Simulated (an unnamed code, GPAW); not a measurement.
# Accuracy in the optics of ZnH2S2 (model structure)

How far do the settings move the optical read-outs of ZnH2S2 (model structure)? The structure is a model built here, which may or may not match a known phase. It was built so: All Cd replaced by Zn and O replaced by S in the P-3m1 structure of CdH2O2. The cell is first relaxed with the unnamed code.

Main program and level: GPAW 26.7.0; DFT, PBE, plane-wave PAW (GPAW data sets), scalar-relativistic, RPA, optical limit.

## (1) The starting structure

The structure is trigonal, space group P-3m1 (No. 164). Conventional cell: a = 4.040 Å, b = 4.040 Å, c = 5.335 Å, α = 90.00°, β = 90.00°, γ = 120.00°. Zn has 6 S at 2.66 Å nearest. Nearest to S lie 1 H at 1.11 Å and 3 Zn at 2.66 Å. H has 1 S at 1.11 Å nearest. All Cd replaced by Zn and O replaced by S in the P-3m1 structure of CdH2O2. Farther neighbours and most contacts between anions are not listed.

## (2) Relaxation

Spectra hang on bond lengths, so the cell is first brought to its minimum.

This step: DFT, PBE, plane-wave PAW, default files, scalar-relativistic, relaxation (unnamed code).

input.yaml reads:

```yaml
crystal:
  lattice:
    - [4.03973457, 0.0, 0.0]
    - [-2.01986729, 3.49851276, 0.0]
    - [0.0, 0.0, 5.3353052]
  atoms:
    - { symbol: Zn, position: [0.0, 0.0, 0.0] }
    - { symbol: S, position: [0.33333333, 0.66666667, 0.240628] }
    - { symbol: S, position: [0.66666667, 0.33333333, 0.759372] }
    - { symbol: H, position: [0.33333333, 0.66666667, 0.44903928] }
    - { symbol: H, position: [0.66666667, 0.33333333, 0.55096072] }
kpoints:
  mp_grid: { grid: [6, 6, 4] }
scf:
  occupations: { method: fermi_dirac, width: 0.05 }
hamiltonian:
  xc: pbe
output:
  forces: true
  stress: true
relax:
  f_tol: 0.02
  max_steps: 50
  cell: {}
```

The run is started by

```console
dft run input.yaml --threads 1 --pin off --max-ram 4096MiB --backend cpu --events-out ev --progress --plain --runs-dir out
```

Numbers of over 12 decimals in the logs are rounded to 6 here.

Log:

```text
Engine: dft, x86_64-unknown-linux-gnu
Pseudopotentials: kind: paw
Pseudopotential: Zn, paw, valence charge 12, recommended cutoff 420 eV (normal), Zn.paw
Pseudopotential: S, paw, valence charge 6, recommended cutoff 420 eV (normal), S.paw
Pseudopotential: H, paw, valence charge 1, recommended cutoff 420 eV (normal), H.paw
Functional definition: PBE
  parameter kappa = 0.804
[...]
- [3.902715, 2.7888386898106855e-9, -1.856558784005122e-17]
    - [-1.951358, 3.379850, 3.713117563414495e-17]
    - [-2.4519699445834225e-17, 4.246936508633111e-17, 6.281328]
  atoms:
    - { symbol: Zn, position: [0, 0, 5.202247027148311e-19] }
    - { symbol: S, position: [0.333333, 0.666667, 0.190923] }
    - { symbol: S, position: [0.666667, 0.333333, 0.809077] }
    - { symbol: H, position: [0.333333, 0.666667, 0.406914] }
    - { symbol: H, position: [0.666667, 0.333333, 0.593086] }
[key lines of the parts left out:]
SCF converged after 7 iterations
Free energy (F): -5156.175995 eV
Fermi energy:    4.272593 eV
P = ⅓ Tr σ = -0.0019 GPa (-0.019 kbar)
```

The job ended after 40 s (1 thread of Intel Xeon Platinum 8488C (Sapphire Rapids), shared host; peak memory 0.42 GiB).

Step by step:

```csv
step,energy less that of the first step (eV),largest force component (eV/Å),pressure (GPa),volume (Å³)
1,0.0000,12.4262,14.87,75.40
2,-1.9103,4.1088,8.25,74.84
3,-2.4097,1.2220,2.65,75.36
4,-2.4839,0.2113,0.96,78.07
5,-2.4913,0.0346,0.02,79.12
6,-2.4925,0.0473,-0.07,80.22
7,-2.4926,0.0161,-0.04,80.88
8*,-2.4995,0.0206,0.01,80.88
9,-2.5001,0.0070,0.02,81.49
10,-2.5002,0.0156,0.07,82.48
11,-2.5001,0.0018,0.00,82.74
12,-2.5001,0.0005,0.00,82.85
13*,-2.5011,0.0004,0.00,82.85
```

Relaxation steps marked * repeat the geometry before them on a plane-wave basis chosen anew for their cell, so energy and pressure can jump there.

Forces are held to the 12 operations that the run works with; a distortion that breaks them can't arise in this run.

```csv
cell as run,before,after,change
a (Å),4.040,3.903,-3.4 %
b (Å),4.040,3.903,-3.4 %
c (Å),5.335,6.281,+17.7 %
volume (Å³/atom),15.08,16.57,+9.9 %
```

The atoms that moved most (Å, as changes of fractional coordinates times the final cell):

```csv
atom,dx,dy,dz,length
S3,0.000,0.000,0.312,0.312
S2,0.000,0.000,-0.312,0.312
H4,0.000,0.000,-0.265,0.265
H5,0.000,0.000,0.265,0.265
```

Final coordinates:

```xyz
5
Lattice="3.9027 0.0000 0.0000 -1.9514 3.3799 0.0000 0.0000 0.0000 6.2813" Properties=species:S:1:pos:R:3 pbc="T T T"
Zn    0.0000    0.0000    0.0000
S     0.0000    2.2532    1.1993
S     1.9514    1.1266    5.0821
H     0.0000    2.2532    2.5560
H     1.9514    1.1266    3.7254
```

The relaxation ends with a largest force component of 3.6e-4 eV/Å and a pressure of 0.00 GPa.

## (3) Ground state

First the ground state: is it a metal or has it a gap?

This step: DFT, PBE, plane-wave PAW (GPAW data sets), scalar-relativistic, ground state (GPAW 26.7.0).

gs.py reads:

```python
from ase import Atoms
from ase.dft.bandgap import bandgap
from gpaw import GPAW, PW, FermiDirac

atoms = Atoms(['Zn', 'S', 'S', 'H', 'H'],
              cell=[[3.90271509, 0.00000000, 0.00000000],
                    [-1.95135755, 3.37985041, 0.00000000],
                    [0.00000000, 0.00000000, 6.28132784]],
              scaled_positions=[[1.00000000, 1.00000000, 0.00000000],
                                [0.33333333, 0.66666667, 0.19092333],
                                [0.66666667, 0.33333333, 0.80907667],
                                [0.33333333, 0.66666667, 0.40691437],
                                [0.66666667, 0.33333333, 0.59308563]],
              pbc=[True, True, True])
atoms.calc = GPAW(mode=PW(450), xc='PBE', kpts={'size': (7, 7, 4), 'gamma': True},
                  occupations=FermiDirac(0.05), maxiter=150, txt='gs.txt')
print('energy (eV)', atoms.get_potential_energy())
print('Fermi level (eV)', atoms.calc.get_fermi_level())
print('valence electrons', atoms.calc.get_number_of_electrons())
print('gap (eV)', bandgap(atoms.calc, output=None)[0])
print('direct gap (eV)', bandgap(atoms.calc, direct=True, output=None)[0])
atoms.calc.write('gs.gpw')
```

The run is started by

```console
OMP_NUM_THREADS=1 python gs.py
```

Log:

```text
__  _  _
 | _ |_)|_||  |
 |__||  | ||/\| - 26.7.0

Versions:
  Python: 3.12.14
  ASE:    3.29.0
  Numpy:  2.5.5
  Scipy:  1.18.1
  Libxc:  7.0.0

Input parameters:
  mode=PW(ecut=450.000000),
  kpts=MonkhorstPack(size=(7, 7, 4), gamma=True),
  maxiter=150,
  occupations=Occupations(name='fermi-dirac', width=0.05, fixmagmom=False),
  xc=XC(name='PBE')

Diagonalizing LCAO Hamiltonian
Converting LCAO to pw mode

[...]
|         17 |         8.579 |     0.000 |
|         18 |        10.144 |     0.000 |

Gap: 2.235 eV
Transition (v -> c):
  (s=0, k=23, n=12, [0.29, 0.00, 0.00]) -> (s=0, k=0, n=13, [0.00, 0.00, 0.00])
Direct/indirect transitions are different
Direct gap: 2.648 eV
Transition at: (s=0, k=0, n=12, [0.00, 0.00, 0.00])

--- standard output ---
energy (eV) -17.378733
Fermi level (eV) 3.037075
valence electrons 26.0
gap (eV) 2.234965
direct gap (eV) 2.648035
[key lines of the parts left out:]
Converged in 11 steps
Free energy:     -17.378733
dipole moment: (10.908532, -6.298043, -11.704682)  # |e|*Ang
```

Numbers from this step:

| Property | Result |
| --- | --- |
| energy | -17.38 eV |
| Fermi energy | 3.037 eV |
| gap on the k-mesh | 2.235 eV |
| direct gap on the mesh | 2.648 eV |
| electrons | 26 |

There is a gap, 2.23 eV on this mesh (points off the mesh can give less), so no carriers' term is needed.

## (4) Bands for the response

At the fixed density, many empty bands are solved on the mesh of the response, since the spectrum sums over them.

This step: DFT, PBE, plane-wave PAW (GPAW data sets), scalar-relativistic, bands at fixed density (GPAW 26.7.0).

nscf.py reads:

```python
from ase.dft.bandgap import bandgap
from gpaw import GPAW, FermiDirac

calc = GPAW('gs.gpw').fixed_density(kpts={'size': (12, 12, 6), 'gamma': True}, nbands=48, convergence={'bands': 42},
                                    occupations=FermiDirac(0.001), txt='nscf.txt')
print('gap (eV)', bandgap(calc, output=None)[0])
print('direct gap (eV)', bandgap(calc, direct=True, output=None)[0])
print('top band over the Fermi level (eV)', min(calc.get_eigenvalues(kpt=k)[41] for k in range(len(calc.get_ibz_k_points()))) - calc.get_fermi_level())
calc.write('full.gpw', mode='all')
```

The run is started by

```console
OMP_NUM_THREADS=1 python nscf.py
```

Log:

```text
Diagonalizing LCAO Hamiltonian
Converting LCAO to pw mode
convergence criteria:
- Maximum integral of absolute [eigenst]ate change: 4e-08 eV^2 / valence electron
maximum number of iterations: 150

SCF iterations
|iter     |      energy | eigst |  dens |
|iter:   1||             | +3.64 |       |
|iter:   2||             | +2.43 |       |
|iter:   3||             | +1.91 |       |
[...]
|iter:  15||             | -6.61 |       |
|iter:  16||             | -7.28 |       |
|iter:  17||             | -7.83c|       |
SCF steps: 17
  __  _  _
 | _ |_)|_||  |
 |__||  | ||/\| - 26.7.0

Versions:
  Python: 3.12.14
  ASE:    3.29.0
  Numpy:  2.5.5
  Scipy:  1.18.1
  Libxc:  7.0.0

Input parameters:
  mode=PW(ecut=450.000000),
  convergence={'bands': 42},
  gpts=array([20, 20, 32]),
  kpts=MonkhorstPack(size=(12, 12, 6), gamma=True),
  maxiter=150,
  nbands=48,
  occupations=Occupations(name='fermi-dirac', width=0.001, fixmagmom=False),
  parallel={},
  xc=XC(name='PBE')

--- standard output ---
gap (eV) 2.230914
direct gap (eV) 2.648035
top band over the Fermi level (eV) 22.697739
```

Numbers from this step:

```
gap on the k-mesh : 2.231 eV
```

## (5) Dielectric function, RPA

Local fields let the induced charge screen the field inside the cell, which as a rule lowers ε, most along directions where the density is uneven.

This step: DFT, PBE, plane-wave PAW (GPAW data sets), scalar-relativistic, RPA, optical limit (GPAW 26.7.0).

df.py reads:

```python
from gpaw.response.df import DielectricFunction

df = DielectricFunction('full.gpw', frequencies={'type': 'nonlinear', 'domega0': 0.03, 'omega2': 8},
                        ecut=50,
                        eta=0.1,
                        nbands=42,
                        txt='df.txt')
for direction in ['x', 'z']:
    df.get_dielectric_function(xc='RPA', direction=direction, filename=f'df_{direction}.csv')
```

The run is started by

```console
OMP_NUM_THREADS=1 python df.py
```

Log:

```text
Using integrator: PointIntegrator
NonLinearFrequencyDescriptor(from 0.000 to 40.525 eV, 437 points)
Nonperiodic BCs:  [False False False]
Using integrator: PointIntegrator
NonLinearFrequencyDescriptor(from 0.000 to 40.525 eV, 437 points)
Nonperiodic BCs:  [False False False]

Calculating chi0 body with:
    Ground state adapter containing:
    Number of spins: 1
    Number of kpoints: 864
    Number of irreducible kpoints: 242
    Number of completely occupied states: 13
    Number of partially occupied states: 13

    Linear response parametrization:
    q_c: [0.0, 0.0, 0.0]
[...]
Calculating chi0 optical extensions with:
    Ground state adapter containing:
    Number of spins: 1
    Number of kpoints: 864
    Number of irreducible kpoints: 242
    Number of completely occupied states: 13
    Number of partially occupied states: 13

    Linear response parametrization:
    Number of frequency points: 437
    Planewave cutoff: 50.0
    Number of bands: 42
    Number of planewaves: 67
    Broadening (eta): 0.1
Integrating chi0 head and wings.

Symmetries of q_c:
    Direct symmetries (Uq -> q): 4
    Indirect symmetries (TUq -> q): 0
In total 4 allowed symmetries.

242 groups of equivalent kpoints. 71.990741% reduction.

Integral kind: spectral function wings
```

Numbers from this step:

| Property | Result |
| --- | --- |
| electronic dielectric constant ε∞, mean over x, y and z (by symmetry where fewer were run) | 4.220 |
| main peak of Im epsilon, first axis | 5.180 eV |

The Im ε has structure finer than the step of the table below, so its rows give means over 1 eV, whole bins alone (the curve runs from 0 to 22.6 eV). Peaks (eV: height): E ∥ x 5.2: 7.93, 7.4: 4.86; E ∥ z 6.5: 4.30, 8.3: 4.89, 10.9: 3.32, 12.3: 3.25.

Values under the direct gap are tails of Lorentzian lines. Im ε against photon energy; means over each step:

```csv
photon energy (eV),E ∥ x,E ∥ z
1,0.0282,0.00918
2,0.0981,0.0223
3,1.10,0.0782
4,3.33,0.375
5,6.52,1.63
6,4.26,3.69
7,4.56,3.22
8,3.26,4.25
9,2.80,3.51
10,2.29,2.69
11,1.65,3.07
12,1.33,2.99
13,1.54,2.35
14,1.08,1.53
15,0.798,1.04
16,0.605,0.878
17,0.575,0.644
18,0.549,0.536
19,0.465,0.520
20,0.385,0.369
21,0.386,0.323
22,0.327,0.293
```

## (6) Coarser mesh, 6×6×6

The spectrum is a sum over the zone, so the mesh is the first thing to converge.

This step: DFT, PBE, plane-wave PAW (GPAW data sets), scalar-relativistic, bands at fixed density (GPAW 26.7.0).

nscf.py: that of step 4 with these lines changed.

```diff
@@ -3,3 +3,3 @@
 
-calc = GPAW('gs.gpw').fixed_density(kpts={'size': (12, 12, 6), 'gamma': True}, nbands=48, convergence={'bands': 42},
+calc = GPAW('gs.gpw').fixed_density(kpts={'size': (6, 6, 6), 'gamma': True}, nbands=48, convergence={'bands': 42},
                                     occupations=FermiDirac(0.001), txt='nscf.txt')
```

The run is started by

```console
OMP_NUM_THREADS=1 python nscf.py
```

Log:

```text
Diagonalizing LCAO Hamiltonian
Converting LCAO to pw mode
convergence criteria:
- Maximum integral of absolute [eigenst]ate change: 4e-08 eV^2 / valence electron
maximum number of iterations: 150

SCF iterations
|iter     |      energy | eigst |  dens |
|iter:   1||             | +3.64 |       |
|iter:   2||             | +2.43 |       |
|iter:   3||             | +1.91 |       |
[...]
|iter:  15||             | -6.31 |       |
|iter:  16||             | -6.85 |       |
|iter:  17||             | -7.53c|       |
SCF steps: 17
  __  _  _
 | _ |_)|_||  |
 |__||  | ||/\| - 26.7.0

Versions:
  Python: 3.12.14
  ASE:    3.29.0
  Numpy:  2.5.5
  Scipy:  1.18.1
  Libxc:  7.0.0

Input parameters:
  mode=PW(ecut=450.000000),
  convergence={'bands': 42},
  gpts=array([20, 20, 32]),
  kpts=MonkhorstPack(size=(6, 6, 6), gamma=True),
  maxiter=150,
  nbands=48,
  occupations=Occupations(name='fermi-dirac', width=0.001, fixmagmom=False),
  parallel={},
  xc=XC(name='PBE')

--- standard output ---
gap (eV) 2.230914
direct gap (eV) 2.648035
top band over the Fermi level (eV) 22.755386
```

Against step 4 (now k-mesh 6×6×6), the gap on the k-mesh stays at 2.23 eV.

## (7) Dielectric function on the coarser mesh, 6×6×6

This step: DFT, PBE, plane-wave PAW (GPAW data sets), scalar-relativistic, RPA, optical limit (GPAW 26.7.0).

df.py: that of step 5 with these lines changed.

```diff
@@ -7,3 +7,3 @@
                         txt='df.txt')
-for direction in ['x', 'z']:
+for direction in ['x']:
     df.get_dielectric_function(xc='RPA', direction=direction, filename=f'df_{direction}.csv')
```

The run is started by

```console
OMP_NUM_THREADS=1 python df.py
```

Log:

```text
Using integrator: PointIntegrator
NonLinearFrequencyDescriptor(from 0.000 to 40.525 eV, 437 points)
Nonperiodic BCs:  [False False False]
Using integrator: PointIntegrator
NonLinearFrequencyDescriptor(from 0.000 to 40.525 eV, 437 points)
Nonperiodic BCs:  [False False False]

Calculating chi0 body with:
    Ground state adapter containing:
    Number of spins: 1
    Number of kpoints: 216
    Number of irreducible kpoints: 68
    Number of completely occupied states: 13
    Number of partially occupied states: 13

    Linear response parametrization:
    q_c: [0.0, 0.0, 0.0]
[...]
Calculating chi0 optical extensions with:
    Ground state adapter containing:
    Number of spins: 1
    Number of kpoints: 216
    Number of irreducible kpoints: 68
    Number of completely occupied states: 13
    Number of partially occupied states: 13

    Linear response parametrization:
    Number of frequency points: 437
    Planewave cutoff: 50.0
    Number of bands: 42
    Number of planewaves: 67
    Broadening (eta): 0.1
Integrating chi0 head and wings.

Symmetries of q_c:
    Direct symmetries (Uq -> q): 4
    Indirect symmetries (TUq -> q): 0
In total 4 allowed symmetries.

68 groups of equivalent kpoints. 68.518519% reduction.

Integral kind: spectral function wings
```

Read-outs, printed or worked out from the files:

- electronic dielectric constant ε∞ along x: 4.700
- centre of weight of the strongest loss peak in the window: 17.55 eV

The sum runs over mesh points 0.31 Å⁻¹ apart with no interpolation, so peaks are partly noise of the mesh and static values carry its error.

The Im ε has structure finer than the step of the table below, so its rows give means over 1 eV, whole bins alone (the curve runs from 0 to 22.6 eV). Peaks (eV: height): base run 5.2: 7.93, 7.4: 4.86; dielectric function on the coarser mesh, 6×6×6 4.6: 6.94, 5.3: 8.58, 7.0: 5.37, 8.2: 4.92.

The runs together. Table of Im ε by photon energy; means over each step:

```csv
photon energy (eV),base run,"dielectric function on the coarser mesh, 6×6×6"
1,0.0282,0.0316
2,0.0981,0.123
3,1.10,1.59
4,3.33,3.35
5,6.52,6.66
6,4.26,4.03
7,4.56,4.39
8,3.26,3.46
9,2.80,2.85
10,2.29,2.22
11,1.65,1.56
12,1.33,1.39
13,1.54,1.55
14,1.08,1.08
15,0.798,0.781
16,0.605,0.594
17,0.575,0.587
18,0.549,0.554
19,0.465,0.446
20,0.385,0.392
21,0.386,0.402
22,0.327,0.316
```

ε∞ along x goes from 4.60 to 4.70.

## (8) Outcome

| Item | Value |
| --- | --- |
| electronic dielectric constant ε∞, mean over x, y and z (by symmetry where fewer were run) (RPA) | 4.22 |
| main peak of Im epsilon, first axis | 5.18 eV |

**Reading.** ε∞ moves in “dielectric function on the coarser mesh, 6×6×6, E ∥ x” (+2 %). On the mesh the gap is 2.23 eV and the least direct gap 2.65 eV, so on this mesh the band edges lie at different points. Excitons and phonon-assisted transitions are missing; PBE gaps are as a rule too small, which pulls the onset down and ε∞ up. The sum runs over mesh points, so small or evenly spaced maxima can still be ripples of the mesh. The curves end at 23 eV, about where the summed bands run out. In this version of GPAW the matrix elements of the optical limit are incomplete, which can lower ε − 1 by up to a tenth where first-row anions or d states rule, and shift it by more in d metals.

[Machine, clock and banner lines and Python warnings are left out of the logs.]

[Logs are printed without paths, hosts, clocks, repeated set-up lines and the standing remarks that a program may print on its own settings, such as how far it seeks lower states.]

[Hosts, paths, dates, database ids (printed as entryN), source tags and the programs' standing remarks are cut or masked in the printed files.]
